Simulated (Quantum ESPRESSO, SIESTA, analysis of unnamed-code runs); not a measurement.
# V_O in Cu2O (Pn-3m): how far do the levels depend on the basis and the k-points? (SIESTA)

Question: at which Fermi levels does V_O in Cu2O (Pn-3m) change its charge, and how much of the answer depends on the basis and the k-points? The model is a cell of 72 host atoms with 1 O taken out.

Calculated with SIESTA 5.4.2; SIESTA numerical-orbital DFT, PBEsol, DZP basis, PseudoDojo 0.4.1 potentials converted to PSML; charged supercells in a uniform background, point-charge correction with alignment at far sites.

In doubt: a PseudoDojo file used here is known to give poor structures and forces, which bears on pressures, cells, forces and phonons.

## Step 1: Set-up

The cell holds 71 atoms: 48 Cu and 23 O. Cell: a = 9.489 Å, b = 12.003 Å, c = 8.487 Å, α = 90.0°, β = 90.0°, γ = 108.4°. It derives from Cu2O (space group Pn-3m). Nearest the centre at fractional (0.667, 0.667, 0.500): Cu57 at 1.84 Å, Cu45 at 1.84 Å, Cu59 at 1.84 Å, Cu48 at 1.84 Å, Cu43 at 3.52 Å, Cu24 at 3.52 Å, Cu39 at 3.52 Å, Cu20 at 3.52 Å.

Coordinates:

```xyz
71
Lattice="8.4873 4.2436 0.0000 -8.4873 8.4873 0.0000 0.0000 0.0000 8.4873" Properties=species:S:1:pos:R:3 pbc="T T T"
Cu    1.0609    1.0609    1.0609
Cu    1.0609    5.3045    1.0609
Cu    5.3045    5.3045    1.0609
Cu   -1.0609    3.1827    1.0609
Cu    3.1827    3.1827    1.0609
Cu    3.1827    7.4264    1.0609
Cu   -1.0609    1.0609    3.1827
Cu   -1.0609    5.3045    3.1827
Cu    3.1827    5.3045    3.1827
Cu   -3.1827    3.1827    3.1827
Cu    1.0609    3.1827    3.1827
Cu    5.3045    3.1827    3.1827
O     0.0000    0.0000    0.0000
O     0.0000    4.2436    0.0000
O     4.2436    4.2436    0.0000
O    -2.1218    2.1218    2.1218
O     2.1218    2.1218    2.1218
O     2.1218    6.3655    2.1218
Cu    1.0609    1.0609    5.3045
Cu    1.0609    5.3045    5.3045
Cu    5.3045    5.3045    5.3045
Cu   -1.0609    3.1827    5.3045
Cu    3.1827    3.1827    5.3045
Cu    3.1827    7.4264    5.3045
Cu   -1.0609    1.0609    7.4264
Cu   -1.0609    5.3045    7.4264
Cu    3.1827    5.3045    7.4264
Cu   -3.1827    3.1827    7.4264
Cu    1.0609    3.1827    7.4264
Cu    5.3045    3.1827    7.4264
O     0.0000    0.0000    4.2436
O     0.0000    4.2436    4.2436
O     4.2436    4.2436    4.2436
O    -2.1218    2.1218    6.3655
O     2.1218    2.1218    6.3655
O     2.1218    6.3655    6.3655
Cu   -3.1827    5.3045    1.0609
Cu   -3.1827    9.5482    1.0609
Cu    1.0609    9.5482    1.0609
Cu   -5.3045    7.4264    1.0609
Cu   -1.0609    7.4264    1.0609
Cu   -1.0609   11.6700    1.0609
Cu   -5.3045    5.3045    3.1827
Cu   -5.3045    9.5482    3.1827
Cu   -1.0609    9.5482    3.1827
Cu   -7.4264    7.4264    3.1827
Cu   -3.1827    7.4264    3.1827
Cu    1.0609    7.4264    3.1827
O    -4.2436    4.2436    0.0000
O    -4.2436    8.4873    0.0000
O     0.0000    8.4873    0.0000
O    -6.3655    6.3655    2.1218
O    -2.1218    6.3655    2.1218
O    -2.1218   10.6091    2.1218
Cu   -3.1827    5.3045    5.3045
Cu   -3.1827    9.5482    5.3045
Cu    1.0609    9.5482    5.3045
Cu   -5.3045    7.4264    5.3045
Cu   -1.0609    7.4264    5.3045
Cu   -1.0609   11.6700    5.3045
Cu   -5.3045    5.3045    7.4264
Cu   -5.3045    9.5482    7.4264
Cu   -1.0609    9.5482    7.4264
Cu   -7.4264    7.4264    7.4264
Cu   -3.1827    7.4264    7.4264
Cu    1.0609    7.4264    7.4264
O    -4.2436    4.2436    4.2436
O    -4.2436    8.4873    4.2436
O    -6.3655    6.3655    6.3655
O    -2.1218    6.3655    6.3655
O    -2.1218   10.6091    6.3655
```

Known beforehand: the electronic dielectric constant, 10.93, and the static one, 12.03, from a response run on this crystal (DFPT, PBEsol, Quantum ESPRESSO) at that run's own cell.

The cell's shortest repeat is 8.5 Å.

The primitive cell was relaxed at this level beforehand, to 76.42 Å³.

The defect-free supercell was relaxed beforehand, from displaced atoms: they ended at most 0.03 Å from the sites they started about, so the symmetric structure holds.

## Step 2: Band edges

Levels are counted from the valence top, which comes from the unit cell, dense mesh; the energy of the host comes from the defect-free supercell at the defects' own k-points, so that the host's part of the sampling error cancels.

Contents of host.fdf:

```
SystemName                      Cu2O
SystemLabel                     host
NumberOfSpecies                 2
NumberOfAtoms                   6
%block ChemicalSpeciesLabel
  1   29 Cu
  2    8 O
%endblock ChemicalSpeciesLabel
LatticeConstant                 1.0 Ang
%block LatticeVectors
     4.243638000     0.000000000     0.000000000
     0.000000000     4.243638000     0.000000000
     0.000000000     0.000000000     4.243638000
%endblock LatticeVectors
AtomicCoordinatesFormat         Fractional
%block AtomicCoordinatesAndAtomicSpecies
     0.250000118     0.250000118     0.250000118  1
     0.749999882     0.749999882     0.250000118  1
     0.749999882     0.250000118     0.749999882  1
     0.250000118     0.749999882     0.749999882  1
     0.000000000     0.000000000     0.000000000  2
     0.500000000     0.500000000     0.500000000  2
%endblock AtomicCoordinatesAndAtomicSpecies
%block kgrid.MonkhorstPack
    8   0   0  0.00
    0   8   0  0.00
    0   0   8  0.00
%endblock kgrid.MonkhorstPack
XC.Functional                   GGA
XC.Authors                      PBEsol
PAO.BasisSize                   DZP
PAO.EnergyShift                 0.005 Ry
Mesh.Cutoff                     300 Ry
OccupationFunction              FD
ElectronicTemperature           0.01 eV
MaxSCFIterations                150
SCF.MustConverge                true
SCF.Mixer.Method                Pulay
SCF.Mixer.Weight                0.2
SCF.Mixer.History               10
SCF.DM.Tolerance                1.0e-4
SCF.H.Tolerance                 1.0e-3 eV
WriteForces                     true
Charge.Mulliken                 end
```

On the command line:

```bash
> OMP_NUM_THREADS=1 siesta host.fdf > host.out
```

The program printed:

```text
Version         : 5.4.2

                           ***********************
                           *  WELCOME TO SIESTA  *
                           ***********************

[...]
reinit: Reading from file host.fdf

reinit: -----------------------------------------------------------------------
reinit: System Name: Cu2O
reinit: -----------------------------------------------------------------------
reinit: System Label: host
reinit: -----------------------------------------------------------------------

initatom: Reading input for the pseudopotentials and atomic orbitals ----------
Species number:   1 Atomic number:   29 Label: Cu
Species number:   2 Atomic number:    8 Label: O

[... pseudopotential checks and orbital generation ...]

prinput: Basis input

PAO.BasisType split

%block ChemicalSpeciesLabel
    1   29 Cu                      # Species index, atomic number, species label
    2    8 O                       # Species index, atomic number, species label
%endblock ChemicalSpeciesLabel

%block PAO.Basis                 # Define Basis set
# WARNING: This information might be incomplete!
[...]
siesta: Final energy (eV):
siesta:  Band Struct. =   -3054.824283
siesta:       Kinetic =   10074.890907
siesta:       Hartree =    7539.437811
siesta:         Exch. =   -2583.104846
siesta:         Corr. =    -153.734936
siesta:   Exch.-corr. =   -2736.839782
siesta:  Ion-electron =  -25348.127574
siesta:       Ion-ion =  -11042.057831
siesta:         Total =  -21512.696468
siesta:         Fermi =      -2.602012
[...]
siesta: Stress tensor (static) (eV/Ang**3):
siesta:     0.000159    0.000000   -0.000000
siesta:    -0.000000    0.000159    0.000000
siesta:    -0.000000   -0.000000    0.000159
[...]
siesta: Cell volume =         76.421400 Ang**3
[...]
siesta: Pressure (static):
siesta:                Solid            Molecule  Units
siesta:          -0.00000173         -0.00000174  Ry/Bohr**3
siesta:          -0.00015858         -0.00016012  eV/Ang**3
siesta:          -0.25408025         -0.25653874  kBar
[...]
mulliken: Qtot =       88.000

Mulliken Atomic Populations:
Atom #   charge [q] valence [e]  Species
     1     0.442812   18.557188  Cu
     2     0.442812   18.557188  Cu
     3     0.442812   18.557188  Cu
     4     0.442812   18.557188  Cu
     5    -0.885622    6.885622  O
     6    -0.885625    6.885625  O
 Total    -0.000000

Job completed
```

Run time: 47 s. Hardware: 1 MPI rank of Arm Neoverse V1, shared host; peak memory 0.23 GiB.

The gap at this level is 0.46 eV.

Test of the sampling: at one point at (¼, ¼, ¼) the host's energy lies 4 meV an atom below its value on the primitive cell's dense mesh, close enough for the relaxations.

(Continued in part 2 of 4.)

[Logs are printed without paths, hosts, clocks, repeated set-up lines and the standing remarks that a program may print on its own settings, such as how far it seeks lower states.]

[Hosts, paths, dates, database ids (printed as entryN), source tags and the programs' standing remarks are cut or masked in the printed files.]

[For some hosts the program warned that the k-mesh of the response run may be too coarse for force constants and the static dielectric constant; such warnings are not shown here.]

[Charge tables in the logs are Mulliken or Hirshfeld populations, whose sizes and signs can differ; where basis functions stand at a vacancy, SIESTA counts their charge against the missing atom's valence.]

[In relaxation paths of CP2K, step 0 can be the structure after the first move, since the trajectory file begins there, and the last row can be the final structure solved once more.]

[This study's Quantum ESPRESSO runs used version 7.5.]
